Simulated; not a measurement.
# LuN (Fm-3m): from the cell to its phonons, part 2 of 3

Aim: the phonons of LuN (Fm-3m) at a cell relaxed beforehand at this level. After the zone centre comes a 4×4×4 q mesh on a 16×16×16 k mesh.

DFT PBEsol, scalar-relativistic, plane waves, PAW; PAW set soft_1.

So far. Step 2 (Modes at Γ): Before it was imposed, the acoustic sum rule was missed by 6.9e-5 eV/Å². Small misses are needed for a sound result but don't prove that mesh and cutoff are converged. The lowest optical mode is real, 235 cm⁻¹.

## (3) Phonons on a q mesh

Stability and thermal properties need the whole zone. Linear response on a 4×4×4 q mesh gives force constants as far as a supercell of that size would.

Input file input.yaml:

```yaml
crystal:
  lattice:
    - [0.0, 2.3508731303, 2.3508731303]
    - [2.3508731303, 0.0, 2.3508731303]
    - [2.3508731303, 2.3508731303, 0.0]
  atoms:
    - { symbol: Lu, position: [0.0, 0.0, 0.0] }
    - { symbol: "N", position: [0.5, 0.5, 0.5] }
kpoints:
  mp_grid: { grid: [16, 16, 16] }
hamiltonian:
  xc: pbesol
  pseudopotentials: { kind: paw, paw: { folder: soft_1 }, xc_functional: pbe }
scf:
  occupations: { method: methfessel_paxton, width: 0.2 }
output:
  eigenvalues: true
phonons:
  method: dfpt
  qmesh: [4, 4, 4]
  temperatures: { t_max: 1000, t_step: 50 }
  qpath:
    path:
      - [[0.0, 0.0, 0.0], [0.5, 0.0, 0.5], [0.625, 0.25, 0.625]]
      - [[0.375, 0.375, 0.75], [0.0, 0.0, 0.0], [0.5, 0.5, 0.5], [0.5, 0.25, 0.75], [0.5, 0.0, 0.5]]
    npoints: 10
```

The run is started by

```console
> dft run input.yaml --threads 4 --pin off --max-ram 10240MiB --backend cpu --events-out ev --progress --plain --runs-dir out
```

Numbers of over 12 decimals in the logs are rounded to 6 here.

Output:

```text
[...]
Crystal: 2 atoms, lattice volume = 25.985 Å³
Basis set: ecut = 420 eV, 531 PW (Γ), exchange–correlation on 48×48×48 points (8 copies of the dense FFT grid, shifted against one another)
Bands: 19, of which v1, the nominal top of the filled ones, is band 15 counted from 1 (14 counted from 0)
Symmetry: 48 space group operations
k-points: 145 of 4096
[...]
SCF iter   1: F=—  HF=-14994.532428 eV  |F-HF|=—  |Δ(HF+E_count)|=         —  Δρ=5.03e-2  dr2=4.87e-1  ethr=3.10e-3  ⟨swp⟩=5.3  Hψ=15748  notcnv=0
[...]
SCF iter  12: F=-14994.444245 eV  HF=-14994.444245 eV  |F-HF|=0.00e0  |Δ(HF+E_count)|=  7.28e-12  S|Δr|=    0.00e0  Δρ=1.14e-7  dr2=3.22e-12  ethr=1.00e-12  ⟨swp⟩=9.9  Hψ=21307  notcnv=0
SCF 1 converged in 12 iterations: F = -14994.444245 eV  dr2 = 3.22e-12
[...]
iter 1 solved again at ethr=1.86e-8 eV; its pass at ethr=3.10e-3 eV (dr2=5.57e-6 eV) is discarded
SCF iter   1: F=—  HF=-14994.444245 eV  |F-HF|=—  |Δ(HF+E_count)|=         —  Δρ=2.12e-7  dr2=1.25e-11  ethr=1.86e-8  ⟨swp⟩=6.1  Hψ=30650  notcnv=0
eigensolver tolerance schedule: the retry pair's looser diagonalisation over-reported the residual by 445441.06 of it (diagonalisation noise at an unbounded share of the residual, at the tolerance the schedule requests for it); recorded, not acted on — ethr = c·dr2/N_el stays at c = 1.0e-1
[...]
SCF iter   2: F=—  HF=-14994.444245 eV  |F-HF|=—  |Δ(HF+E_count)|=   1.31e-7  S|Δr|=    0.00e0  Δρ=1.58e-7  dr2=6.52e-12  ethr=1.00e-12  ⟨swp⟩=7.1  Hψ=22771  notcnv=0
SCF iter   3: F=-14994.444245 eV  HF=-14994.444245 eV  |F-HF|=3.64e-12  |Δ(HF+E_count)|=    0.00e0  S|Δr|=    0.00e0  Δρ=8.29e-8  dr2=1.77e-12  ethr=1.00e-12  ⟨swp⟩=3.3  Hψ=8867  notcnv=0
SCF 2 converged in 3 iterations: F = -14994.444245 eV  dr2 = 1.77e-12
phonons: the bands overlap, so this run is a metal and interpolates without the dipole-dipole term. If the crystal is really an insulator or semiconductor, its LO-TO splitting is missing
NSCF: frozen V_eff on 145 k-points
WARN: eigensolver did not converge in 10 slots of this pass, the one above among them; of largest residual over every band (k=113): 1 band(s) unlocked (lowest unlocked band 18, counted from 0; max residual 3.72e-3 eV among the unlocked bands, 3.72e-3 eV over every band); of lowest unlocked band (k=49): band 18
[...]
DFPT response loops at q = (0, 0, 0) (fractional): preconditioner auto → Kerker (q_TF=auto, 2.794 Å⁻¹) (partly filled bands, converged f_vac=0.000); β = 1.00, the filter's whole step (`scf.mixing.beta` (0.50) is not read by the response loops under this deck's `scf.mixing.preconditioner`; to damp them name `kerker` or `kerker_dos`, under which they read `scf.mixing.beta`, and type it under 1.00, their step now; both keys bind the ground state too); Broyden in place of MSR1
[...]
SCF converged after 12 iterations
[...]
Free energy (F): -14994.444245 eV
[...]
Internal energy: -14994.444596 eV  (E = F + TS)
E sigma→0 (E₀):  -14994.444333 eV
Entropy (-TS):   0.000351 eV (0.176 meV/atom)
Fermi energy:    17.218139 eV
[...]
--- Band table (eV; the first three rows and the last of 145) ---
  k-point 0: bands = [... 11 lower, 14.1376, 17.3167, 17.3167, 17.3167, 20.3995, 20.3995, 20.3995, 20.8842]
  k-point 1: bands = [... 11 lower, 14.1377, 16.9779, 17.1404, 17.1404, 20.4484, 20.5226, 20.5226, 21.1912]
  k-point 2: bands = [... 11 lower, 14.1383, 16.2345, 16.7072, 16.7072, 20.5289, 20.8608, 20.8608, 21.9459]
  k-point 144: bands = [... 11 lower, 14.1267, 14.8179, 14.9609, 14.9609, 21.4807, 21.4807, 25.6939, 26.2944]
--- Phonons (Γ-DFPT): 2 representative perturbations + reference (Σ response iterations 6) ---
  ASR residual: 6.519e-5 → 0.000e0 eV/Å²; symmetrization residual: 1.680e-6 eV/Å²
  ASR residual per site (eV/Å²): 1.74e-5 6.52e-5
  Γ frequencies (cm⁻¹): 0.00 0.00 0.00 235.29 235.29 235.29
--- Phonons (arbitrary-q DFPT): 8 irreducible q on the 4×4×4 mesh ---
  q = [0.0000, 0.0000, 0.0000] (star 1, of the zone-centre solve; hermiticity 1.27e-6, symmetrization 5.24e-12): 0.00 0.00 0.00 235.29 235.29 235.29
  q = [0.0000, 0.0000, 0.2500] (star 8, 2 solved perturbations on 2176 of 4096 k-point pairs; hermiticity 7.82e-8, symmetrization 9.24e-13): 82.17 82.17 156.95 363.69 363.69 562.08
[...]
q = [0.0000, 0.2500, 0.2500] (star 6, 4 solved perturbations in 3616 linear systems a pass and spin channel, the states on 1160 of 4096 k-point pairs; hermiticity 1.39e-7, symmetrization 2.39e-13): 96.90 96.90 149.90 320.77 320.77 545.28
[...]
sum rule: each row above includes the acoustic sum rule's correction from the zone centre's row sums; it moved no ω² by more than (1.13 cm⁻¹)²
  mesh force constants: q→R imaginary residual 9.27e-19; ASR residual 6.519e-5 → 0.000e0 eV/Å²; symmetrization residual 5.329e-15 eV/Å²
  interpolated dispersion: 62 rows × 6 modes
  density of states and harmonic sums: on the 24×24×24 q-mesh, interpolated from the force constants of a 4×4×4 supercell (no non-analytic term)
  largest difference from the sums on the solved wave vectors: F 1.03e-2 eV, S 1.43e-5 and C_V 4.02e-6 eV/K
  zero-point energy: 0.108180 eV/cell   skipped modes (ω ≤ 0): 3   left out of the sums: 3.62e-5 of the cell's modes: C_V's classical limit lies that fraction below 3 k_B per atom; for a crystal, a wire or a layer, F and S can be off by more, and a phonons.interpolated_qmesh denser along its periods is the remedy for the sampling
```

It took 7.1 min on 4 threads of Arm Neoverse V2, shared host; peak memory 5.2 GiB.

This step gave:

```
sum-rule residual before enforcement                    : 6.52e-5 eV/Å²
lowest frequency on the path                            : 0 cm⁻¹
highest frequency on the path or at a solved wavevector : 600.8 cm⁻¹
mean frequency                                          : 290.9 cm⁻¹
Debye temperature (second moment)                       : 620 K
logarithmic mean frequency                              : 241 cm⁻¹
lowest mode on the q mesh (acoustic modes at Γ apart)   : 82.17 cm⁻¹
zero-point energy per atom                              : 54.09 meV
heat capacity at 300 K                                  : 20.65 J/(mol atoms K)
vibrational entropy at 300 K                            : 23.72 J/(mol atoms K)
```

Frequencies (cm⁻¹) solved at each irreducible wavevector; negative means imaginary. Frequencies by wavevector, by row:

```csv
q in reciprocal lattice units,star,mode 1,mode 2,mode 3,mode 4,mode 5,mode 6
0 0 0,1,0,0,0,235.3,235.3,235.3
0 0 0.25,8,82.2,82.2,156.9,363.7,363.7,562.1
0 0 -0.5,4,107,107,225.5,429.3,429.3,586.3
0 0.25 0.25,6,96.9,96.9,149.9,320.8,320.8,545.3
0 0.25 -0.5,24,119.5,137.9,191,393.2,443,526.3
0 0.25 -0.25,12,105.9,133.5,190.1,408.4,430.9,558.7
0 -0.5 -0.5,3,126.2,126.2,179.7,322.6,322.6,484.6
0.25 -0.5 -0.25,6,155.8,159.1,159.1,443.8,443.8,483.9
```

Interpolated from a 4×4×4 q mesh. Phonon branches along the path, in cm⁻¹:

| point | branch 1 | branch 2 | branch 3 | branch 4 | branch 5 | branch 6 |
| --- | --- | --- | --- | --- | --- | --- |
| Γ | 0 | 0 | 0 | 235 | 235 | 235 |
| halfway | 97 | 97 | 150 | 321 | 321 | 545 |
| X | 126 | 126 | 180 | 323 | 323 | 485 |
| halfway | 127 | 143 | 176 | 350 | 387 | 478 |
| U | 127 | 167 | 170 | 400 | 458 | 484 |
| jump to K | 127 | 167 | 170 | 400 | 458 | 484 |
| halfway | 87 | 112 | 168 | 380 | 399 | 562 |
| Γ | 0 | 0 | 0 | 235 | 235 | 235 |
| halfway | 82 | 82 | 157 | 364 | 364 | 562 |
| L | 107 | 107 | 226 | 429 | 429 | 586 |
| halfway | 121 | 135 | 202 | 429 | 437 | 547 |
| W | 156 | 159 | 159 | 444 | 444 | 484 |
| halfway | 140 | 143 | 174 | 384 | 414 | 472 |
| X | 126 | 126 | 180 | 323 | 323 | 485 |

The phonon branches as a text plot (rows in cm⁻¹):

```
    588 |                                    *******
    563 |                    ****           *       **
    538 |      ***          *    *                    **
    513 |    **   **       *               *            *
    488 |           ****  *       **                     ***  ***
    463 |   *           ***                                 **
    438 |               *  ****           *     ************ *
    413 |                  * ***              **            *
    388 |              * **    **   *        *               **
    363 |  *            *        *       *  *                 *
    338 |             **          **       *                   **
    313 |    *********            **      *
    288 | * *                       **
    263 |  *                            **
    238 |**                          ****        *
    213 |                                      ** *****
    188 |         ******   *****             **        **     ***
    163 |       **      ****    *           *            *****
    138 |    ***     ****** **** *         *         *****  *****
    113 |   *   *****      **** * **      *    ********
     88 |    ***               ******       ***
     63 |  **                     ***    ***
     38 | *                         **  **
     13 |*                            ***
         Γ           X  U|K            Γ         L        W     X
```

The phonon density of states has structure finer than the step of the table below, so its rows give means over 25 cm⁻¹, whole bins alone (the curve runs from 2.5 to 602 cm⁻¹). Peaks (cm⁻¹: height): 127.5: 0.0428, 177.5: 0.0348, 427.5: 0.0337, 547.5: 0.0129.

Tetrahedra on a 24×24×24 mesh, mean over bins of 5 cm-1. Interpolated from a 4×4×4 q mesh. Phonon density of states against wavenumber; means over each step:

```
wavenumber (cm⁻¹)  phonon density of states (1/cm⁻¹/cell)
               25                                  2.7e-4
               50                                 0.00164
               75                                 0.00631
              100                                  0.0224
              125                                  0.0369
              150                                  0.0177
              175                                  0.0198
              200                                  0.0131
              225                                 0.00187
              250                                  3.0e-4
              275                                  7.5e-4
              300                                 0.00147
              325                                 0.00518
              350                                 0.00851
              375                                  0.0110
              400                                  0.0153
              425                                  0.0270
              450                                  0.0116
              475                                 0.00378
              500                                 0.00608
              525                                 0.00799
              550                                  0.0119
              575                                 0.00780
```

The partial phonon density of states has structure finer than the step of the table below, so its rows give means over 20 cm⁻¹, whole bins alone (the curve runs from -10 to 628 cm⁻¹). Peaks (cm⁻¹: height): Lu 122.4: 0.0400, 178.5: 0.0264; N 431.2: 0.0318, 551.5: 0.0127.

Phonopy on the run's constants, 21x21x21 mesh, Gaussian sigma 4.6 cm-1. Interpolated from a 4×4×4 q mesh. Table of partial phonon density of states by wavenumber; means over each step; values in 1/cm⁻¹/cell:

```csv
wavenumber (cm⁻¹),Lu,N
0,1.3e-5,0
20,1.6e-4,1.2e-5
40,8.3e-4,4.4e-5
60,0.00286,9.3e-5
80,0.00793,1.4e-4
100,0.0220,1.6e-4
120,0.0379,1.1e-4
140,0.0252,9.0e-5
160,0.0131,1.2e-4
180,0.0226,1.9e-4
200,0.0129,8.0e-5
220,0.00340,1.6e-5
240,6.2e-5,1.5e-4
260,2.7e-5,4.8e-4
280,3.9e-5,8.8e-4
300,4.6e-5,0.00141
320,6.7e-5,0.00405
340,7.5e-5,0.00759
360,6.1e-5,0.00940
380,6.0e-5,0.0112
400,4.7e-5,0.0154
420,5.1e-5,0.0234
440,4.9e-5,0.0237
460,2.3e-5,0.00389
480,2.5e-5,0.00478
500,4.2e-5,0.00602
520,5.5e-5,0.00723
540,1.1e-4,0.0102
560,1.6e-4,0.0113
580,9.0e-5,0.00638
600,2.5e-5,0.00140
```

Second derivatives of the energy by pair, one row for each kind of neighbour of each atom listed. Each entry sums the pair over the periodic images of the supercell that the q mesh stands for, and in a polar crystal it holds the long-range dipole part too. Force constants by pair, by row:

| atom | neighbour | distance (Å) | third of the trace (eV/Å²) | along the pair's line (eV/Å²) |
| --- | --- | --- | --- | --- |
| Lu1 | itself | 0 | 14.1 | – |
| Lu1 | N | 2.351 | -1.022 | -0.4545 |
| Lu1 | Lu | 3.325 | -0.6009 | -3.268 |
| Lu1 | N | 4.072 | -0.0677 | 0.2923 |
| Lu1 | Lu | 4.702 | -0.3675 | -1.239 |
| Lu1 | N | 5.257 | 0.1222 | 0.4927 |
| Lu1 | Lu | 5.758 | -0.0137 | -0.1476 |
| Lu1 | Lu | 6.649 | -0.0745 | -0.3612 |
| Lu1 | N | 7.053 | 0.0275 | 0.0914 |
| N2 | itself | 0 | 10.34 | – |
| N2 | Lu | 2.351 | -1.022 | -0.4545 |
| N2 | N | 3.325 | -0.2132 | -1.329 |
| N2 | Lu | 4.072 | -0.0677 | 0.2923 |
| N2 | N | 4.702 | -0.4754 | -1.306 |
| N2 | Lu | 5.257 | 0.1222 | 0.4927 |
| N2 | N | 5.758 | -0.0053 | -0.1092 |
| N2 | N | 6.649 | -0.1501 | -0.4812 |
| N2 | Lu | 7.053 | 0.0275 | 0.0914 |

Harmonic thermodynamic functions per atom, from the density of states. Interpolated from a 4×4×4 q mesh. Thermodynamic functions, by row:

```csv
T (K),F_vib (meV/atom),S (J/mol-atom/K),C_V (J/mol-atom/K)
0,54.09,0,0
50,53.87,1.676,4.247
100,51.76,6.569,10.08
200,39.94,16,17.2
300,19.21,23.72,20.65
400,-8.7,29.91,22.3
500,-42.41,34.99,23.18
600,-80.95,39.27,23.69
700,-123.6,42.94,24.01
800,-169.8,46.16,24.22
900,-219.2,49.02,24.37
1000,-271.3,51.6,24.47
```

Harmonic mean-square displacement, third of the trace. Interpolated from a 4×4×4 q mesh. Mean square displacements, by row:

| T (K) | Lu1 U_eq (Å²) | N2 U_eq (Å²) |
| --- | --- | --- |
| 0 | 7.50e-4 | 0.00286 |
| 100 | 0.00115 | 0.00296 |
| 300 | 0.00287 | 0.00411 |
| 600 | 0.00562 | 0.0069 |

Symmetry leaves 8 wavevectors to solve. The lowest mode among them, the acoustic zeros apart, lies at q = (0, 0, 0.25) and is real, 82.2 cm⁻¹.

(Continued in part 3 of 3.)

[Logs are printed without paths, hosts, clocks, repeated set-up lines and the standing remarks that a program may print on its own settings, such as how far it seeks lower states.]

[Hosts, paths, dates, database ids (printed as entryN), source tags and the programs' standing remarks are cut or masked in the printed files.]
